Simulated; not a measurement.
# Bi2Se3 (Paraguanajuatite): given cell or relaxed cell?, part 2 of 2

Wanted: the change of the gap of Bi2Se3 (Paraguanajuatite) on relaxing cell and ions.

PBE, HSE06 and G0W0, plane waves, PAW. Known limits of the many-body steps: not at the basis limit; model gap, bands may invert with spin-orbit coupling; mesh may overstate the screening; no spin-orbit coupling.

So far. Step 2 (PBE bands at the given cell): The gap is direct, at Γ. Step 4 (PBE at the relaxed cell): The gap is direct, at Γ.

### Step 5. HSE06 at the relaxed cell

HSE06 mixes in a quarter of exact exchange at short range. Exchange couples all pairs of k points, which makes a full band path dear, so levels are read on the mesh and at chosen points.

This step: DFT, HSE06, plane waves, PAW.

File input.yaml:

```yaml
crystal:
  lattice:
    - [2.0711187312, 1.195760957, 9.4777535722]
    - [-2.0711187312, 1.195760957, 9.4777535722]
    - [0.0, -2.391521914, 9.4777535722]
  atoms:
    - { symbol: Bi, position: [0.4008608116, 0.4008608116, 0.4008608116] }
    - { symbol: Bi, position: [0.5991391884, 0.5991391884, 0.5991391884] }
    - { symbol: Se, position: [0.0, 0.0, 0.0] }
    - { symbol: Se, position: [0.2103755828, 0.2103755828, 0.2103755828] }
    - { symbol: Se, position: [0.7896244172, 0.7896244172, 0.7896244172] }
kpoints:
  mp_grid: { grid: [4, 4, 4] }
  band_path:
    path:
      - [0.0, 0.0, 0.0]
      - [0.5, 0.5, 0.5]
      - [0.82286747, 0.17713253, 0.5]
      - [0.5, -0.17713253, 0.17713253]
      - [0.5, 0.0, 0.0]
      - [0.33856627, -0.33856627, 0.0]
      - [0.66143373, 0.0, 0.33856627]
      - [0.5, 0.0, 0.5]
    npoints: 1
hamiltonian:
  xc: hse06
scf:
  occupations: { method: fixed }
  n_extra_bands: 5
output:
  eigenvalues: true
```

Launch:

```sh
$ dft run input.yaml --threads 3 --pin off --max-ram 92160MiB --backend cuda --events-out ev --progress --plain --runs-dir out --devices 1 --max-vram 13GiB
```

Numbers of over 12 decimals in the logs are rounded to 6 here.

The log of the run:

```text
[...]
GPUs: using 1 of 1 available (devices: 1).
[...]
davidson cushion auto → on  (no smearing: the cushion is to keep the highest requested band from converging to the state above it; pin scf.eigensolver.cushion to override)
[...]
GPU FFT provider: cuFFT
GPU libraries: cuBLAS 13.8.2, cuFFT 12.4.0, cuSOLVER 12.3.4
Crystal: 5 atoms, lattice volume = 140.834 Å³
Basis set: ecut = 420 eV, 2713 PW (Γ), FFT grids on a1−a3, a2−a3, a3
[...]
Fermi energy:    8.949298 eV
[...]
--- Band table (eV; the first three rows and the last of 13) ---
  k-point 0: bands = [... 35 lower, 6.7472, 7.4476, 7.4476, 8.9493, 9.5199, 10.6612, 10.6612, 11.5774, ... 1 higher]
  k-point 1: bands = [... 35 lower, 6.8399, 7.3907, 7.5918, 8.3089, 10.5642, 11.3296, 11.5247, 12.2268, ... 1 higher]
  k-point 2: bands = [... 35 lower, 5.4832, 6.3599, 7.4284, 8.3084, 10.1547, 11.1783, 12.4742, 12.6291, ... 1 higher]
  k-point 12: bands = [... 35 lower, 7.2018, 7.2018, 7.3506, 8.3991, 10.0111, 11.0321, 11.0321, 11.4321, ... 1 higher]
[key lines of the parts left out:]
Free energy (F): -41213.953110 eV
```

Elapsed: 46 s, on 1 × NVIDIA H100 80GB HBM3 (shared by 6 runs) with 3 threads of AMD EPYC 7R13 (Zen 3), shared host; peak memory 1.7 GiB.

Numbers from this step:

```
gap                  : 0.5706 eV
valence top at       : Γ
conduction bottom at : Γ
least direct gap     : 0.5706 eV
```

The gap stands +0.41 eV against PBE.

### Step 6. G0W0 at the relaxed cell

G0W0 replaces the xc potential by the self-energy, built once from these orbitals. Only a window of levels is corrected, while the sums run over the empty bands that the input names.

This step: G0W0 on PBE, plane waves, PAW.

File input.yaml:

```yaml
crystal:
  lattice:
    - [2.0711187312, 1.195760957, 9.4777535722]
    - [-2.0711187312, 1.195760957, 9.4777535722]
    - [0.0, -2.391521914, 9.4777535722]
  atoms:
    - { symbol: Bi, position: [0.4008608116, 0.4008608116, 0.4008608116] }
    - { symbol: Bi, position: [0.5991391884, 0.5991391884, 0.5991391884] }
    - { symbol: Se, position: [0.0, 0.0, 0.0] }
    - { symbol: Se, position: [0.2103755828, 0.2103755828, 0.2103755828] }
    - { symbol: Se, position: [0.7896244172, 0.7896244172, 0.7896244172] }
kpoints:
  mp_grid: { grid: [4, 4, 4] }
hamiltonian:
  xc: pbe
scf:
  occupations: { method: fixed }
gw:
  n_empty_bands: 420
  ecut_chi: 120
  qp_bands: [v2, c2]
  qp_kpoints: band_edges
  screening: { model: contour_deformation }
```

The log of the run:

```text
GPUs: using 1 of 1 available (devices: 1).
[...]
GPU FFT provider: cuFFT
GPU libraries: cuBLAS 13.8.2, cuFFT 12.4.0, cuSOLVER 12.3.4
Crystal: 5 atoms, lattice volume = 140.834 Å³
Basis set: ecut = 420 eV, 2713 PW (Γ)
Bands: 47, of which v1, the nominal top of the filled ones, is band 39 counted from 1 (38 counted from 0)
Symmetry: 12 space group operations
[...]
k-points: 13 of 64
[...]
7    41     10.6895   -10.0627    -3.4239   -13.4639  0.7225    10.6671    10.6668  root
     8    38      8.1126   -16.8873     1.4597   -15.0370  0.7068     7.7366     7.7221  root
     8    39      8.9507   -16.7167     0.7698   -15.5836  0.7156     8.6395     8.5874  root ?
     8    40     10.0606    -9.9441    -3.2109   -13.1247  0.7414    10.0307    10.0302  root
     8    41     11.0446   -10.2624    -3.4764   -13.7410  0.7259    11.0468    11.0468  root
[key lines of the parts left out:]
SCF converged after 7 iterations
Free energy (F): -41202.218295 eV
Fermi energy:    9.239192 eV
```

Run time: 1.9 min. Hardware: 1 × NVIDIA H100 80GB HBM3 (shared by 6 runs) with 3 threads; peak memory 1.9 GiB; 3.1 min of CPU time.

Numbers from this step:

```yaml
bands_summed: 459
rpa_eps_infinity_on_this_mesh_eigenvalues: 22.39, 22.39, 123.9
plane_waves_in_the_screening_matrix: 431
g0w0_gap_on_the_mesh: 0.4460 eV
k_of_the_valence_top: 0, 0, 0
k_of_the_conduction_bottom: 0, 0, 0
starting_gap_on_the_mesh: 0.1705 eV
least_direct_g0w0_gap_on_the_computed_points: 0.4460 eV
```

The gap on the mesh goes from 0.17 eV to 0.45 eV, a correction of +0.28 eV. The program marks an edge row as in doubt. Between the two edge states, bare exchange in place of the xc potential would open the gap by 3.32 eV, and correlation takes back 3.04 eV.

### Step 7. G0W0 at the given cell

File input.yaml:

```yaml
crystal:
  lattice:
    - [2.0715, 1.1959810826, 9.5453333333]
    - [-2.0715, 1.1959810826, 9.5453333333]
    - [0.0, -2.3919621653, 9.5453333333]
  atoms:
    - { symbol: Bi, position: [0.4008, 0.4008, 0.4008] }
    - { symbol: Bi, position: [0.5992, 0.5992, 0.5992] }
    - { symbol: Se, position: [0.0, 0.0, 0.0] }
    - { symbol: Se, position: [0.2117, 0.2117, 0.2117] }
    - { symbol: Se, position: [0.7883, 0.7883, 0.7883] }
kpoints:
  mp_grid: { grid: [4, 4, 4] }
hamiltonian:
  xc: pbe
scf:
  occupations: { method: fixed }
gw:
  n_empty_bands: 423
  ecut_chi: 120
  qp_bands: [v2, c2]
  qp_kpoints: band_edges
  screening: { model: contour_deformation }
```

The log of the run:

```text
GPUs: using 1 of 1 available (devices: 1).
[...]
GPU FFT provider: cuFFT
GPU libraries: cuBLAS 13.8.2, cuFFT 12.4.0, cuSOLVER 12.3.4
Crystal: 5 atoms, lattice volume = 141.890 Å³
Basis set: ecut = 420 eV, 2743 PW (Γ)
Bands: 47, of which v1, the nominal top of the filled ones, is band 39 counted from 1 (38 counted from 0)
Symmetry: 12 space group operations
[...]
k-points: 13 of 64
[...]
8    41     10.9994   -10.2570    -3.4870   -13.7608  0.7481    11.0161    11.0161  root
    12    38      7.6981   -17.0173     1.9426   -14.6664  0.7076     7.2680     7.2897  root ?
    12    39      8.6222   -15.8052     0.6995   -14.7460  0.7233     8.3108     8.2626  root ?
    12    40      9.7111   -10.5930    -3.0186   -13.5450  0.7311     9.6453     9.6446  root
    12    41     10.7810   -10.1928    -3.4951   -13.6828  0.7290    10.7759    10.7758  root
[key lines of the parts left out:]
SCF converged after 7 iterations
Free energy (F): -41202.229253 eV
Fermi energy:    9.072591 eV
```

The job ended after 2 min (1 × NVIDIA H100 80GB HBM3 (shared by 6 runs) with 3 threads; peak memory 1.8 GiB).

Numbers from this step:

```
bands summed                                 : 462
RPA ε∞ on this mesh (eigenvalues)            : 21.13, 21.13, 51.41
plane waves in the screening matrix          : 431
G0W0 gap on the mesh                         : 0.5221 eV
k of the valence top                         : 0, 0, 0
k of the conduction bottom                   : 0, 0, 0
starting gap on the mesh                     : 0.2284 eV
least direct G0W0 gap on the computed points : 0.5221 eV
```

The gap on the mesh goes from 0.23 eV to 0.52 eV, a correction of +0.29 eV. The program marks an edge row as in doubt. Between the two edge states, bare exchange in place of the xc potential would open the gap by 3.49 eV, and correlation takes back 3.20 eV.

### Step 8. Together

G0W0 rows are gaps on the mesh, lowered by the amount that the mesh misses the start's edges, a rough step that assumes the same correction there.

```tsv
level	given cell (eV)	relaxed cell (eV)	change (eV)
PBE	0.22	0.16	−0.06
HSE06	-	0.57	-
G0W0@PBE	0.52	0.45	−0.08
```

### Step 9. Results

| Quantity | Value |
| --- | --- |
| volume change | −0.7 % |
| PBE, given cell | 0.22 eV |
| PBE, relaxed cell | 0.16 eV |
| HSE06, relaxed cell | 0.57 eV |
| G0W0@PBE, relaxed cell | 0.45 eV |
| G0W0@PBE, given cell | 0.52 eV |
| known limits | not at the basis limit; model gap, bands may invert with spin-orbit coupling; mesh may overstate the screening; no spin-orbit coupling |

What this shows: Relaxation changes the volume by −0.7 % and the gap by −0.06 eV (PBE) and −0.08 eV (G0W0@PBE). Against experiment, by G0W0@PBE at the given cell: the gap of 0.52 eV lies +0.31 eV from the measured 0.215 ± 0.005 eV (optical, 2014). An exciton line or allowed optical edge lies below the quasiparticle gap by the binding energy; a forbidden edge can push the onset above it. The calculation has static nuclei and no excitons; a measured gap holds zero-point and thermal motion, which mostly lowers it. With atoms this heavy the missing spin-orbit coupling can matter too. Bands and cutoff are finite, so the gap is not at the basis limit. The miss can reach some tenths of an eV and take either sign; the mesh is an error of its own. Where an edge is built on 6p states of lead, bismuth or thallium, scalar-relativistic gaps usually stand too wide, by a few tenths to over one eV. With atoms this heavy and so narrow a gap, spin-orbit coupling can invert the bands. These scalar-relativistic gaps are then model values, not to be set against experiment, and a spin-orbit change taken from DFT can't simply be added. The RPA ε∞ on this mesh reaches over 25; with a narrow direct gap a coarse mesh can overstate it, and the correction is then too small. The program marks a band-edge row as in doubt, so the gap is less sure than its digits.

[Paths, hosts, dates, memory and timing lines, banners, echoed tables and standing remarks are left out of the program output.]

[Logs are printed without paths, hosts, clocks, repeated set-up lines and the standing remarks that a program may print on its own settings, such as how far it seeks lower states.]

[Runs of the session that timed out or met a known fault of the program may be left out.]

[Cells called generated may have been cut or substituted from an entry of the Crystallography Open Database or the Materials Project.]

[Hosts, paths, dates, database ids (printed as entryN), source tags and the programs' standing remarks are cut or masked in the printed files.]
